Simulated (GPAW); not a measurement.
# Cost against accuracy in the optics of LiCl, part 2 of 2

How far do the settings move the optical read-outs of LiCl? The cell comes from an older database entry, whose edges can differ from later determinations, mostly by under a per cent.

GPAW 26.7.0; DFT, PBE, plane-wave PAW (GPAW data sets), scalar-relativistic, RPA, optical limit.

So far. Step 6 (Scissors of 1.2 eV): ε∞ goes from 2.73 to 2.57 and the main peak goes from 8.69 to 9.89 eV, at about the same cost with the bands' step included (this step alone took 5.5 s, against 5.3 s).

The database entry behind the starting cell differs from later determinations by our own check (0.1 to 0.3 % short, probably kX units), so it need not match the best structure at ambient conditions.

## (7) Scissors of 1.6 eV (continued)

The Im ε has structure finer than the step of the table below, so its rows give means over 0.5 eV, whole bins alone (the curve runs from 0 to 14.0 eV). Peaks (eV: height): base run 8.03: 3.80, 8.70: 4.19, 10.95: 3.34, 11.94: 3.26; scissors of 1.6 eV 9.62: 3.79, 10.31: 4.18, 12.59: 3.32, 13.60: 3.25.

The runs together. Table of Im ε by photon energy; means over each step:

```
photon energy (eV)  base run  scissors of 1.6 eV
               0.5   0.00265             0.00164
               1.0   0.00541             0.00333
               1.5   0.00839             0.00510
               2.0    0.0117             0.00702
               2.5    0.0156             0.00915
               3.0    0.0204              0.0116
               3.5    0.0264              0.0144
               4.0    0.0344              0.0178
               4.5    0.0458              0.0221
               5.0    0.0634              0.0275
               5.5    0.0949              0.0349
               6.0     0.177              0.0452
               6.5     0.542              0.0611
               7.0      1.57              0.0886
               7.5      3.26               0.152
               8.0      3.42               0.433
               8.5      3.50                1.27
               9.0      3.93                3.04
               9.5      2.96                3.52
              10.0      3.14                3.27
              10.5      2.94                4.00
              11.0      3.08                3.15
              11.5      2.71                3.12
              12.0      3.08                2.98
              12.5      3.09                3.13
              13.0      2.73                2.71
              13.5      2.35                3.07
```

ε∞ goes from 2.73 to 2.52 and the main peak goes from 8.69 to 10.3 eV, at about the same cost with the bands' step included (this step alone took 5.4 s, against 5.3 s).

## (8) Scissors of 2 eV

df.py reads:

```python
from gpaw.response.df import DielectricFunction

df = DielectricFunction('full.gpw', frequencies={'type': 'nonlinear', 'domega0': 0.03, 'omega2': 8},
                        ecut=50,
                        eta=0.15,
                        nbands=31,
                        eshift=2.0,
                        txt='df.txt')
for direction in ['x']:
    df.get_dielectric_function(xc='RPA', direction=direction, filename=f'df_{direction}.csv')
```

Command:

```console
OMP_NUM_THREADS=1 python df.py
```

Numbers of over 12 decimals in the logs are rounded to 6 here.

The log of the run:

```text
Using integrator: PointIntegrator
NonLinearFrequencyDescriptor(from 0.000 to 61.537 eV, 491 points)
Nonperiodic BCs:  [False False False]
Using integrator: PointIntegrator
NonLinearFrequencyDescriptor(from 0.000 to 61.537 eV, 491 points)
Nonperiodic BCs:  [False False False]

Calculating chi0 body with:
    Ground state adapter containing:
    Number of spins: 1
    Number of kpoints: 1728
    Number of irreducible kpoints: 72
    Number of completely occupied states: 4
    Number of partially occupied states: 4

    Linear response parametrization:
    q_c: [0.0, 0.0, 0.0]
[...]
Calculating chi0 optical extensions with:
    Ground state adapter containing:
    Number of spins: 1
    Number of kpoints: 1728
    Number of irreducible kpoints: 72
    Number of completely occupied states: 4
    Number of partially occupied states: 4

    Linear response parametrization:
    Number of frequency points: 491
    Planewave cutoff: 50.0
    Number of bands: 31
    Number of planewaves: 27
    Broadening (eta): 0.15
Integrating chi0 head and wings.

Symmetries of q_c:
    Direct symmetries (Uq -> q): 48
    Indirect symmetries (TUq -> q): 0
In total 48 allowed symmetries.

72 groups of equivalent kpoints. 95.833333% reduction.

Integral kind: spectral function wings
```

Run time: 5.5 s. Hardware: 1 thread of Arm Neoverse V1, shared host; peak memory 0.19 GiB.

Read-outs, printed or worked out from the files:

```
electronic dielectric constant ε∞, mean over x, y and z (by symmetry where fewer were run) : 2.472
main peak of Im epsilon, first axis                                                        : 10.69 eV
```

The Im ε has structure finer than the step of the table below, so its rows give means over 0.5 eV, whole bins alone (the curve runs from 0 to 14.0 eV). Peaks (eV: height): base run 8.03: 3.80, 8.70: 4.19, 10.95: 3.34, 11.94: 3.26; scissors of 2 eV 10.03: 3.80, 10.66: 4.20, 12.92: 3.33.

The runs together. Table of Im ε by photon energy; means over each step:

```
photon energy (eV)  base run  scissors of 2 eV
               0.5   0.00265           0.00147
               1.0   0.00541           0.00298
               1.5   0.00839           0.00457
               2.0    0.0117           0.00627
               2.5    0.0156           0.00815
               3.0    0.0204            0.0103
               3.5    0.0264            0.0127
               4.0    0.0344            0.0156
               4.5    0.0458            0.0191
               5.0    0.0634            0.0235
               5.5    0.0949            0.0293
               6.0     0.177            0.0370
               6.5     0.542            0.0482
               7.0      1.57            0.0657
               7.5      3.26            0.0972
               8.0      3.42             0.179
               8.5      3.50             0.547
               9.0      3.93              1.58
               9.5      2.96              3.27
              10.0      3.14              3.43
              10.5      2.94              3.51
              11.0      3.08              3.94
              11.5      2.71              2.97
              12.0      3.08              3.15
              12.5      3.09              2.95
              13.0      2.73              3.10
              13.5      2.35              2.73
```

ε∞ goes from 2.73 to 2.47 and the main peak goes from 8.69 to 10.7 eV, at about the same cost with the bands' step included (this step alone took 5.5 s, against 5.3 s).

## (9) The ladder

Times include the step that made the bands; memory is that of the last step alone.

Times are for 1 thread of Arm Neoverse V1, shared host. The series side by side:

| no. | run | electronic dielectric constant ε∞, mean over x, y and z (by symmetry where fewer were run) | main peak of Im epsilon, first axis (eV) | time | memory (GiB) |
| --- | --- | --- | --- | --- | --- |
| 1 | dielectric function, RPA | 2.734 | 8.692 | 46 s | 0.19 |
| 2 | scissors of 0.4 eV | 2.674 | 9.094 | 46 s | 0.19 |
| 3 | scissors of 0.8 eV | 2.618 | 9.493 | 47 s | 0.19 |
| 4 | scissors of 1.2 eV | 2.566 | 9.893 | 47 s | 0.19 |
| 5 | scissors of 1.6 eV | 2.517 | 10.29 | 46 s | 0.19 |
| 6 | scissors of 2 eV | 2.472 | 10.69 | 47 s | 0.19 |

## (10) Results

```yaml
electronic_dielectric_constant_eps_infinity_mean_over_x_y_and_z_by_symmetry_where_fewer_were_run_rpa: 2.73
main_peak_of_im_epsilon_first_axis: 8.69 eV
```

**Reading.** ε∞ moves most in “scissors of 2 eV” (-10 %), “scissors of 1.6 eV” (-8 %) and “scissors of 1.2 eV” (-6 %). On the mesh the gap is 6.32 eV and the least direct gap 6.32 eV. Across the runs of step 9 the electronic dielectric constant ε∞, mean over x, y and z (by symmetry where fewer were run) runs from 2.47 (scissors of 2 eV) to 2.73 (dielectric function, RPA). Excitons and phonon-assisted transitions are missing; PBE gaps are as a rule too small, which pulls the onset down and ε∞ up. The sum runs over mesh points, so small or evenly spaced maxima can still be ripples of the mesh.

[Machine, clock and banner lines and Python warnings are left out of the logs.]

[Logs are printed without paths, hosts, clocks, repeated set-up lines and the standing remarks that a program may print on its own settings, such as how far it seeks lower states.]

[Hosts, paths, dates, database ids (printed as entryN), source tags and the programs' standing remarks are cut or masked in the printed files.]
